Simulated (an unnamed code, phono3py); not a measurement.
# CaF2 (Fluorite): kappa at 300 K against mesh points along each axis, fitted and tested on a withheld row

System: CaF2 (Fluorite), 1 Ca and 2 F in the cell, space group Fm-3m. Cell as run: a = 3.846, b = 3.846, c = 3.846 Å, angles 60.0, 60.0, 60.0°, 3 atoms.

Method: DFT r2SCAN, scalar-relativistic, plane waves, PAW (unnamed code and phono3py 4.10.0). The last step of the mesh series (19 to 23) moves κ at 300 K by +1.4 %, while the coarsest mesh gives 69 % of the densest value. A measured thermal conductivity near room temperature is 9.76 W/m/K (arXiv:1611.05481); the calculated 11.6 W/m/K differs by +19 %. Four-phonon, defect and boundary scattering, which are left out, would lower the calculated value; thermal expansion is left out too.

Computed values, one withheld:

```
mesh points along each axis  kappa at 300 K (W/m/K)
                          5                   8.006
                          7                  10.190
                         11                  10.840
                         13                  11.100
                         19                       ?
                         23                  11.680
```

**Question.** What kappa at 300 K should the row at mesh points along each axis = 19 hold? Fit a suitable law to the other rows.

**Law.** Long-wave acoustic modes are sampled better as the mesh grows, and once it is fine enough the error, of either sign, shrinks roughly as 1/N, with N the points along one axis; the coarsest meshes are left out. In symbols, κ = c0 + c1 (10/N), with kappa at 300 K in W/m/K.

**Fit.** Least squares on 3 rows: the means are 0.704367 for 10/N and 11.2067 for the value; the sums about the means are Sxx = 0.118796 and Sxy = -0.209588. So c1 = Sxy/Sxx = -1.76427 and c0 = 11.2067 − c1 × 0.704367 = 12.4494.

```
mesh points along each axis     10/N  computed      fit  computed − fit
                         11  0.90909    10.840  10.8455         -0.0055
                         13  0.76923    11.100  11.0923          0.0077
                         23  0.43478    11.680  11.6823         -0.0023
```

The intercept, 12.4 W/(m K), estimates κ on an infinitely fine mesh; it is a rough extrapolation, since κ also wobbles from mesh to mesh.

**Prediction.** At mesh points along each axis = 19, 10/N = 0.52632, so the law predicts 11.5208 W/m/K. The computed value is 11.520 W/m/K, 0.0008 below the prediction (under 0.1 % of it). The row lies between fitted rows, so this is an interpolation.

Wall times in the study that this comes from, which may hold more runs than are used here (phono3py, three-phonon scattering from given force constants, r2SCAN, CaF2, 3 atoms in the unit cell, supercell 6×6×6, third-order supercell 3×3×3), all on 8 threads of Arm Neoverse V1, shared host:

| dense mesh | runs | wall time |
| --- | --- | --- |
| 19×19×19 | 3 | 79 to 85 s each |
| 13×13×13 | 1 | 14 s |
| 23×23×23 | 1 | 4.2 min |

Each time is that of one step. Some steps read the files of earlier runs, which need not all be listed here.

[Logs are printed without paths, hosts, clocks, repeated set-up lines and the standing remarks that a program may print on its own settings, such as how far it seeks lower states.]

[Hosts, paths, dates, database ids (printed as entryN), source tags and the programs' standing remarks are cut or masked in the printed files.]

[A step with changed settings may run another functional than the one named; its input shows which.]
